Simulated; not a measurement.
## Bands by layer and vacuum level of monolayer GeS, strain +5 %

How far below the vacuum do the levels of monolayer GeS, strain +5 % lie, and where along the normal do they sit?

Calculated with an electronic-structure code; DFT, PBEsol, plane-wave PAW, scalar-relativistic; PAW set soft_1.

## 1. The starting structure

The structure is orthorhombic, space group Pnma (No. 62). Conventional cell: a = 10.481 Å, b = 3.646 Å, c = 4.299 Å, α = 90.00°, β = 90.00°, γ = 90.00°. Ge has 3 S at 2.44 to 2.45 Å nearest. S has 3 Ge at 2.44 to 2.45 Å nearest. Farther neighbours and most contacts between anions are not listed.

Structure file:

```cif
data_structure
_symmetry_space_group_name_H-M 'Pnma'
_symmetry_Int_Tables_number 62
_cell_length_a 10.4810
_cell_length_b 3.6460
_cell_length_c 4.2990
_cell_angle_alpha 90.000
_cell_angle_beta 90.000
_cell_angle_gamma 90.000
_cell_volume 164.28
loop_
_atom_site_label
_atom_site_type_symbol
_atom_site_symmetry_multiplicity
_atom_site_Wyckoff_symbol
_atom_site_fract_x
_atom_site_fract_y
_atom_site_fract_z
_atom_site_occupancy
Ge1 Ge 4 c 0.87790 0.75000 0.87230 1
S1 S 4 c 0.15050 0.75000 0.49770 1
```

## 2. The crystal that the slab is cut from

The crystal itself, as given and without relaxation, is the reference for what the surface changes.

File input.yaml:

```yaml
crystal:
  lattice:
    - [10.481, 0.0, 0.0]
    - [0.0, 3.646, 0.0]
    - [0.0, 0.0, 4.299]
  atoms:
    - { symbol: Ge, position: [0.8779, 0.75, 0.8723] }
    - { symbol: Ge, position: [0.6221, 0.25, 0.3723] }
    - { symbol: Ge, position: [0.3779, 0.75, 0.6277] }
    - { symbol: Ge, position: [0.1221, 0.25, 0.1277] }
    - { symbol: S, position: [0.1505, 0.75, 0.4977] }
    - { symbol: S, position: [0.3495, 0.25, 0.9977] }
    - { symbol: S, position: [0.6505, 0.75, 0.0023] }
    - { symbol: S, position: [0.8495, 0.25, 0.5023] }
kpoints:
  mp_grid: { grid: [4, 8, 6] }
scf:
  occupations: { method: fermi_dirac, width: 0.02 }
  n_extra_bands: 12
hamiltonian:
  xc: pbesol
  pseudopotentials: { kind: paw, paw: { folder: soft_1 }, xc_functional: pbe }
output:
  forces: true
  stress: true
  dos:
    projected: true
    de: 0.05
    e_range: [-30, 12]
    nscf_kmesh: { grid: [4, 12, 10] }
```

Launch:

```bash
> dft run input.yaml --threads 4 --pin off --max-ram 11264MiB --backend cpu --events-out ev --progress --plain --runs-dir out
```

Numbers of over 12 decimals in the logs are rounded to 6 here.

Output:

```text
scf.n_extra_bands = 12 over 40 filled bands (N_el = 80.0): the run solves 52 bands
Engine: dft, x86_64-unknown-linux-gnu
Pseudopotentials: kind: paw
Pseudopotential: Ge, paw, valence charge 14, recommended cutoff 420 eV (normal), soft_1/Ge.paw
Pseudopotential: S, paw, valence charge 6, recommended cutoff 420 eV (normal), soft_1/S.paw
Functional definition: PBEsol
  exchange = pbesol_x
  correlation = pbesol_c
Crystal: 8 atoms, lattice volume = 164.281 Å³
Basis set: ecut = 420 eV, 3225 PW (Γ), exchange–correlation on 144×50×60 points (8 copies of the dense FFT grid, shifted against one another)
Bands: 52, of which v1, the nominal top of the filled ones, is band 40 counted from 1 (39 counted from 0)
Symmetry: 8 space group operations
Space group: Pnma (ITA 62), of the structure as read, at distance tolerance 5.5e-5 Å
k-points: 60 of 192
Non-local potential: Ge, projectors of the file, l = 0: 2, l = 1: 2, l = 2: 3, l = 3: 1
Non-local potential: S, projectors of the file, l = 0: 2, l = 1: 2, l = 2: 1
PAW form: soft (Blöchl's): semilocal exchange-correlation on the pseudo side does not see the compensation charge
PAW frozen core: Ge, regenerated for the run's functional, and the local potential with it (the file was generated under x = pbe(κ = 0.804, μ = 0.219515), c = pbe(β = 0.066725))
PAW frozen core: S, regenerated for the run's functional, and the local potential with it (the file was generated under x = pbe(κ = 0.804, μ = 0.219515), c = pbe(β = 0.066725))
PAW one-centre angular grid: Ge, 590 points (default); XC on 64 Gauss nodes
PAW one-centre angular grid: S, 110 points (default); XC on 64 Gauss nodes
Initial density: superposition of atomic densities (chi_scale 0.1, normalization cell, long waves kept (reshape's long-wave potential 0.02 eV rms))
Initial wavefunctions: pseudopotential atomic-orbital guess
Functional: x = pbesol(κ = 0.804, μ = 0.123457), c = pbesol(β = 0.046)
SCF iter   1: F=—  HF=-20556.305798 eV  |F-HF|=—  |Δ(HF+E_count)|=         —  Δρ=2.88e-2  dr2=1.13e0  ethr=3.10e-3  ⟨swp⟩=6.2  Hψ=12652  notcnv=0  defer=7
preconditioner: auto → Resta (q_TF=auto, 2.420 Å⁻¹)  ε∞=2.8  [insulator: Δε(μ)=1.089 eV  Ē_g=19.196 eV  σ=0.020 eV  W_gap=1.00  n_scr=44 (ndim 8)  ℏωp=25.9 eV  f_vac=0.000  D(μ)=0.00/eV (n_scr^D=0)  ε∞_Penn≈2.8]
SCF iter   2: F=—  HF=-20556.060306 eV  |F-HF|=—  |Δ(HF+E_count)|=   2.45e-1  Δρ=1.48e-2  dr2=2.74e-1  ethr=1.42e-3  ⟨swp⟩=2.1  Hψ=4006  notcnv=0  defer=326
SCF iter   3: F=—  HF=-20556.006093 eV  |F-HF|=—  |Δ(HF+E_count)|=   5.42e-2  Δρ=2.36e-3  dr2=7.89e-3  ethr=3.42e-4  ⟨swp⟩=3.2  Hψ=5629  notcnv=0  defer=326
SCF iter   4: F=—  HF=-20556.003793 eV  |F-HF|=—  |Δ(HF+E_count)|=   2.30e-3  Δρ=9.31e-4  dr2=1.28e-3  ethr=9.87e-6  ⟨swp⟩=2.0  Hψ=5588  notcnv=0  defer=326
SCF iter   5: F=—  HF=-20556.003688 eV  |F-HF|=—  |Δ(HF+E_count)|=   1.05e-4  Δρ=2.52e-4  dr2=1.09e-4  ethr=1.60e-6  ⟨swp⟩=2.0  Hψ=5194  notcnv=0  defer=326
SCF iter   6: F=—  HF=-20556.003726 eV  |F-HF|=—  |Δ(HF+E_count)|=   3.81e-5  Δρ=6.56e-5  dr2=5.54e-6  ethr=1.37e-7  ⟨swp⟩=3.0  Hψ=5194  notcnv=0  defer=326
SCF iter   7: F=—  HF=-20556.003798 eV  |F-HF|=—  |Δ(HF+E_count)|=   7.23e-5  Δρ=1.06e-5  dr2=1.75e-7  ethr=6.92e-9  ⟨swp⟩=2.0  Hψ=4116  notcnv=0  defer=326
SCF iter   8: F=-20556.003798 eV  HF=-20556.003798 eV  |F-HF|=3.61e-9  |Δ(HF+E_count)|=   1.29e-7  Δρ=2.08e-6  dr2=8.37e-9  ethr=1.25e-10  ⟨swp⟩=11.9  Hψ=14905  notcnv=0
SCF 1 converged in 8 iterations: F = -20556.003798 eV  dr2 = 8.37e-9
  greatest PAW one-centre occupation: 0.998 electrons in one spin orbital (limit 2), on the Ge atom at site 2 (counted from 0), in its partial waves of l = 2
NSCF: frozen V_eff on 126 k-points
SCF converged after 8 iterations
Free energy (F): -20556.003798 eV
Harris-Foulkes:  -20556.003798 eV  (|F-HF|=3.61e-9)
Internal energy: -20556.003798 eV  (E = F + TS)
E sigma→0 (E₀):  -20556.003798 eV
Fermi energy:    7.978870 eV
--- Per-component energies (eV) ---
  E_band       = -609.350538
  E_kinetic    = 785.185656
  E_local      = -9403.090311  (includes V_loc(G=0)·N_el)
  E_nonlocal   = 998.060759
  E_hartree    = 4382.118745
  E_xc         = -637.007433
  E_vxc        = -590.594204  (∫ρ·V_xc dr)
  E_paw        = -10235.114295  (= ΣΔE_a)
  E_vpaw       = -1163.149086  (= ΣTr[D̂ρ^β])
  E_aug_tail   = 0.000068  (compensation charges beyond the density's cutoff)
  E_ewald      = -6450.076537
  E_core_change = 3.919549  (= ΣΔE_core)
  E_smearing   = -0.000000  (= −TS)
  E_closure    = -0.000000  (closes the sum)
  Σ components = -20556.003798   (vs F -20556.003798, Δ=0.00e0)
--- Forces (eV/Å), atoms counted from 1 ---
  atom   1  Ge     0.04263162     0.00000000     0.07058997
  atom   2  Ge    -0.04263162     0.00000000     0.07058997
  atom   3  Ge     0.04263162    -0.00000000    -0.07058997
  atom   4  Ge    -0.04263162    -0.00000000    -0.07058997
  atom   5  S     -0.01809704     0.00000000     0.07663743
  atom   6  S      0.01809704     0.00000000     0.07663743
  atom   7  S     -0.01809704    -0.00000000    -0.07663743
  atom   8  S      0.01809704    -0.00000000    -0.07663743
  max |Σ_I F_I| component: 3.47e-18 eV/Å
--- Stress (GPa, compression-positive) ---
       -1.145622       0.000000      -0.000000
        0.000000      -0.830788      -0.000000
       -0.000000      -0.000000      -0.930421
  P = ⅓ Tr σ = -0.9689 GPa (-9.689 kbar)
--- Band table (eV; the first three rows and the last of 60) ---
  k-point 0: bands = [... 36 lower, 5.7906, 6.5906, 6.6005, 7.4484, 8.5015, 9.9292, 10.1248, 10.4282, ... 8 higher]
  k-point 1: bands = [... 36 lower, 5.8621, 6.1259, 7.0318, 7.3400, 8.6365, 9.7582, 10.1585, 10.2517, ... 8 higher]
  k-point 2: bands = [... 36 lower, 5.8363, 6.9881, 7.0383, 7.4163, 8.9460, 9.2807, 9.5014, 9.9647, ... 8 higher]
  k-point 59: bands = [... 36 lower, 6.0069, 6.0069, 6.0069, 6.0069, 10.2116, 10.2116, 10.2116, 10.2116, ... 8 higher]
```

It took 10 s on 4 threads of Intel Xeon 6975P-C (Granite Rapids), shared host; peak memory 0.8 GiB.

This step gave:

- free energy: -20556.0038 eV
- Fermi energy: 7.979 eV
- symmetry operations: 8
- pressure: -0.9689 GPa
- gap on the k-mesh: 1.053 eV
- zero of energy: valence-band maximum
- share of occupied states in no projected shell: 0.0041 of the occupied states in the window

Simulated valence spectra by photon energy, shown to 13 eV, since a deeper line would dwarf them at some energies; the 100 % can be that line's tail at the edge; this run's widths, added to any smearing of the DOS itself: Gaussian 0.35 eV, Lorentzian 0.1 eV plus 0.03 an eV of depth. Table of intensity by binding energy, zero at the valence-band maximum; values in % of the maximum within 13 eV:

| binding energy (eV) | 21.2 eV | 40.8 eV | 150 eV | 1486.7 eV | 5950 eV |
| --- | --- | --- | --- | --- | --- |
| -1 | 1.18 | 1.28 | 2.75 | 1.21 | 0.791 |
| 0 | 14.1 | 13.3 | 17.2 | 10.2 | 9.65 |
| 1 | 71.9 | 63.3 | 74.5 | 47.0 | 41.9 |
| 2 | 86.1 | 69.3 | 86.2 | 41.7 | 26.7 |
| 3 | 88.6 | 70.2 | 86.4 | 41.6 | 24.0 |
| 4 | 80.2 | 63.4 | 76.2 | 39.6 | 23.7 |
| 5 | 47.7 | 39.9 | 46.7 | 28.0 | 19.8 |
| 6 | 9.13 | 15.4 | 17.8 | 16.3 | 18.8 |
| 7 | 12.6 | 25.1 | 27.8 | 28.1 | 35.7 |
| 8 | 24.8 | 48.7 | 52.4 | 59.0 | 81.5 |
| 9 | 7.00 | 14.1 | 17.9 | 17.4 | 23.0 |
| 10 | 1.04 | 3.82 | 7.60 | 4.75 | 4.44 |
| 11 | 0.509 | 5.27 | 9.13 | 6.12 | 5.26 |
| 12 | - | 26.9 | 26.5 | 27.5 | 26.4 |

The spectra weight each projected shell by its atomic cross section (Dirac–Hartree–Slater) and angular factor, for unpolarised light with the analyser at 60° from the beam. Broadening, on top of any smearing of the DOS itself: a Gaussian of 0.35 eV and a Lorentzian of 0.1 eV plus 0.03 times the binding energy (full widths), Fermi edge at 20 K. Curves are cut 10 eV under the photon energy, above any shell that the free atom's threshold puts out of reach, or at the lower edge of the window: 11.2 eV at 21.2 eV, 25.9 eV at 40.8 eV, 25.9 eV at 150 eV, 25.9 eV at 1486.7 eV and 25.9 eV at 5950 eV. Dipole terms alone, which is rough above 3 keV; no background, satellites or final-state effects.

How the area divides among the shells (%):

| shell | 21.2 eV | 40.8 eV | 150 eV | 1486.7 eV | 5950 eV |
| --- | --- | --- | --- | --- | --- |
| Ge 4s | 0.1 | 5.2 | 0.8 | 5.9 | 30.5 |
| Ge 4p | 20.7 | 4.5 | 0.4 | 3.1 | 6.6 |
| Ge 3d | 0.0 | 57.4 | 92.0 | 78.8 | 36.5 |
| S 3s | 0.0 | 13.2 | 1.9 | 7.4 | 22.5 |
| S 3p | 79.2 | 19.7 | 4.9 | 4.7 | 3.9 |

Cross sections used, in Mb an electron:

| shell | 21.2 eV | 40.8 eV | 150 eV | 1486.7 eV | 5950 eV |
| --- | --- | --- | --- | --- | --- |
| Ge 4s | 0.0022 | 0.078 | 0.028 | 7.4e-4 | 4.3e-5 |
| Ge 4p | 0.73 | 0.064 | 0.012 | 3.6e-4 | 8.9e-6 |
| Ge 3d | - | 0.17 | 0.63 | 0.0019 | 1.0e-5 |
| S 3s | - | 0.21 | 0.067 | 9.8e-4 | 3.4e-5 |
| S 3p | 1.1 | 0.14 | 0.071 | 2.5e-4 | 2.5e-6 |

## 3. Relaxation

System of this step: GeS. The cell holds 4 atoms: 2 Ge and 2 S. Its edges and angles: a = 3.828 Å, b = 4.514 Å, c = 17.681 Å, α = 90.0°, β = 90.0°, γ = 90.0°. It derives from GeS. How the cell was made: sheets cut from a layered crystal; 1 sheet; biaxial strain (%): 5. Regions: L1, 2 atoms (1 S and 1 Ge); L2, 2 atoms (1 Ge and 1 S). Vacuum lies along c.

Levels and vacuum steps follow bond lengths, so the atoms are relaxed first. A dispersion term is on.

File input.yaml:

```yaml
crystal:
  lattice:
    - [3.8283, 0.0, 0.0]
    - [0.0, 4.51395, 0.0]
    - [0.0, 0.0, 17.6810398]
  atoms:
    - { symbol: Ge, position: [0.75, 0.6277, 0.575816802] }
    - { symbol: S, position: [0.25, 0.9977, 0.558981797] }
    - { symbol: S, position: [0.75, 0.4977, 0.441018203] }
    - { symbol: Ge, position: [0.25, 0.1277, 0.424183198] }
kpoints:
  mp_grid: { grid: [6, 6, 1] }
scf:
  occupations: { method: fermi_dirac, width: 0.02 }
  n_extra_bands: 8
hamiltonian:
  xc: pbesol
  pseudopotentials: { kind: paw, paw: { folder: soft_1 }, xc_functional: pbe }
  dispersion: d3bj
output:
  forces: true
  write_potential: true
  volumetric_format: []
relax:
  f_tol: 0.03
  max_steps: 45
```

Output:

```text
[...]
Crystal: 4 atoms, lattice volume = 305.542 Å³
Basis set: ecut = 420 eV, 5989 PW (Γ), exchange–correlation on 54×64×240 points (8 copies of the dense FFT grid, shifted against one another)
Bands: 28, of which v1, the nominal top of the filled ones, is band 20 counted from 1 (19 counted from 0)
Symmetry: 4 space group operations
[...]
k-points: 16 of 36 (time reversal used)
[...]
SCF iter   1: F=—  HF=-10278.560986 eV  |F-HF|=—  |Δ(HF+E_count)|=         —  Δρ=1.92e-2  dr2=2.09e0  ethr=3.10e-3  ⟨swp⟩=8.9  Hψ=2605  notcnv=0
[...]
SCF iter   7: F=-10278.022731 eV  HF=-10278.022730 eV  |F-HF|=4.52e-7  |Δ(HF+E_count)|=   2.32e-7  Δρ=1.68e-5  dr2=1.49e-6  ethr=5.63e-8  ⟨swp⟩=11.9  Hψ=3858  notcnv=0
SCF 1 converged in 7 iterations: F = -10278.022731 eV  dr2 = 1.49e-6
[...]
relax step   1: F+E_penalty+E_count = -10278.02273068 eV  Δ(F+E_penalty+E_count) = +0.000e0 eV  max|allowed force component| = 7.375e-1 eV/Å  Δτ_max = 0.0000 Å  (7 SCF iters, dr2 threshold 2.25e-5 eV, accepted)
[...]
iter 1 solved again at ethr=1.93e-4 eV; its pass at ethr=3.10e-3 eV (dr2=7.71e-2 eV) is discarded
[...]
SCF iter   5: F=-10278.120060 eV  HF=-10278.120059 eV  |F-HF|=1.02e-6  |Δ(HF+E_count)|=   1.08e-5  Δρ=4.33e-5  dr2=6.14e-6  ethr=8.50e-8  ⟨swp⟩=12.3  Hψ=3965  notcnv=0
SCF 2 converged in 5 iterations: F = -10278.120060 eV  dr2 = 6.14e-6
[...]
relax step   2: F+E_penalty+E_count = -10278.12005960 eV  Δ(F+E_penalty+E_count) = -9.733e-2 eV  max|allowed force component| = 1.176e-1 eV/Å  Δτ_max = 0.1349 Å  (5 SCF iters, dr2 threshold 3.40e-5 eV, accepted)
SCF iter   1: F=—  HF=-10278.125149 eV  |F-HF|=—  |Δ(HF+E_count)|=         —  Δρ=9.48e-4  dr2=2.03e-3  ethr=7.07e-5  ⟨swp⟩=3.5  Hψ=1033  notcnv=0  defer=52
[...]
SCF iter   5: F=-10278.124623 eV  HF=-10278.124623 eV  |F-HF|=1.19e-8  |Δ(HF+E_count)|=   1.82e-7  Δρ=6.72e-6  dr2=9.63e-8  ethr=2.50e-10  ⟨swp⟩=9.0  Hψ=3208  notcnv=0
SCF 3 converged in 5 iterations: F = -10278.124623 eV  dr2 = 9.63e-8
relax step   3: F+E_penalty+E_count = -10278.12462255 eV  Δ(F+E_penalty+E_count) = -4.563e-3 eV  max|allowed force component| = 5.581e-2 eV/Å  Δτ_max = 0.0215 Å  (5 SCF iters, accepted)
SCF iter   1: F=—  HF=-10278.125391 eV  |F-HF|=—  |Δ(HF+E_count)|=         —  Δρ=4.46e-4  dr2=4.45e-4  ethr=1.30e-5  ⟨swp⟩=3.0  Hψ=1016  notcnv=0  defer=52
[...]
SCF iter   5: F=-10278.125263 eV  HF=-10278.125263 eV  |F-HF|=3.39e-9  |Δ(HF+E_count)|=   1.49e-8  Δρ=3.03e-6  dr2=2.32e-8  ethr=2.50e-10  ⟨swp⟩=10.7  Hψ=2929  notcnv=0
SCF 4 converged in 5 iterations: F = -10278.125263 eV  dr2 = 2.32e-8
relax step   4: F+E_penalty+E_count = -10278.12526313 eV  Δ(F+E_penalty+E_count) = -6.406e-4 eV  max|allowed force component| = 6.423e-3 eV/Å  Δτ_max = 0.0128 Å  (5 SCF iters, accepted)
NSCF: frozen V_eff on 16 k-points
the band table was solved once a step of the walk had ended and its energy, with any forces and stress, was formed, with the checks that follow a solve (3134 applications of the Hamiltonian). They found nothing against the state; the energy, forces and stress were not computed again (output.eigenvalues in the input reference)
SCF converged after 5 iterations
Free energy (F): -10278.125263 eV
[...]
Internal energy: -10278.125263 eV  (E = F + TS)
E sigma→0 (E₀):  -10278.125263 eV
Fermi energy:    -1.040118 eV
[...]
--- Forces (eV/Å), atoms counted from 1 ---
  atom   1  Ge    -0.00000000     0.00641914    -0.00211896
  atom   2  S      0.00000000    -0.00642638    -0.00306962
  atom   3  S      0.00000000    -0.00642638     0.00306962
  atom   4  Ge    -0.00000000     0.00641914     0.00211896
  max |Σ_I F_I| component: 1.45e-5 eV/Å
--- Band table (eV; the first three rows and the last of 16) ---
  k-point 0: bands = [... 16 lower, -5.0080, -3.5346, -3.0606, -1.9251, 0.3372, 0.5301, 1.1246, 2.0556, ... 4 higher]
  k-point 1: bands = [... 16 lower, -4.7564, -3.5773, -2.6854, -2.2461, 0.5092, 0.6076, 0.7744, 1.7849, ... 4 higher]
  k-point 2: bands = [... 16 lower, -4.1006, -3.7612, -2.8091, -2.1498, -0.1413, 0.6029, 1.3504, 1.4847, ... 4 higher]
  k-point 15: bands = [... 16 lower, -5.2987, -5.2987, -2.8495, -2.8495, 1.7753, 1.7753, 2.5619, 2.5619, ... 4 higher]
--- Relaxed structure (4 steps of the walk, 4 accepted, 0 SCFs on fresh bases) ---
  F+E_penalty+E_count = -10278.12526313 eV   max|allowed force component| = 6.423e-3 eV/Å
  atoms:
    - { symbol: Ge, position: [0.750000, 0.634732, 0.569803] }
    - { symbol: S, position: [0.250000, 0.990668, 0.559283] }
    - { symbol: S, position: [0.750000, 0.490668, 0.440717] }
    - { symbol: Ge, position: [0.250000, 0.134732, 0.430197] }
```

Elapsed: 5.4 s, on 4 threads; peak memory 0.59 GiB; 19 s of CPU time.

Step by step:

| step | energy less that of the first step (eV) | largest force component (eV/Å) |
| --- | --- | --- |
| 1 | 0.0000 | 0.7375 |
| 2 | -0.0973 | 0.1176 |
| 3 | -0.1019 | 0.0558 |
| 4 | -0.1025 | 0.0064 |

The run keeps the 4 symmetry operations that it works with, so distortions that break them were not tested.

The atoms that moved most (Å):

| atom | dx | dy | dz | length |
| --- | --- | --- | --- | --- |
| Ge1 | 0.000 | 0.032 | -0.106 | 0.111 |
| Ge4 | 0.000 | 0.032 | 0.106 | 0.111 |
| S3 | 0.000 | -0.032 | -0.005 | 0.032 |
| S2 | 0.000 | -0.032 | 0.005 | 0.032 |

Final coordinates:

```xyz
4
Lattice="3.8283 0.0000 0.0000 0.0000 4.5140 0.0000 0.0000 0.0000 17.6810" Properties=species:S:1:pos:R:3
Ge    2.8712    2.8651   10.0747
S     0.9571    4.4718    9.8887
S     2.8712    2.2149    7.7923
Ge    0.9571    0.6082    7.6063
```

This step gave:

```
free energy                                                         : -10278.1253 eV
Fermi energy                                                        : -1.040 eV
symmetry operations                                                 : 4
gap on the k-mesh                                                   : 1.784 eV
ionisation potential, upper face                                    : 5.262 eV
upper vacuum level less the lowest empty level (Kohn–Sham affinity) : 3.479 eV
ionisation potential, lower face                                    : 5.262 eV
```

The relaxation ends 26 meV an atom lower, with a largest force component of 0.0064 eV/Å.

[end of part 1 of 3]

[Logs are printed without paths, hosts, clocks, repeated set-up lines and the standing remarks that a program may print on its own settings, such as how far it seeks lower states.]

[Hosts, paths, dates, database ids (printed as entryN), source tags and the programs' standing remarks are cut or masked in the printed files.]

[Maps of the electrostatic potential energy from the program leave out the sawtooth potential of an applied field or a dipole correction, so their vacuum need not be flat; work functions include it.]
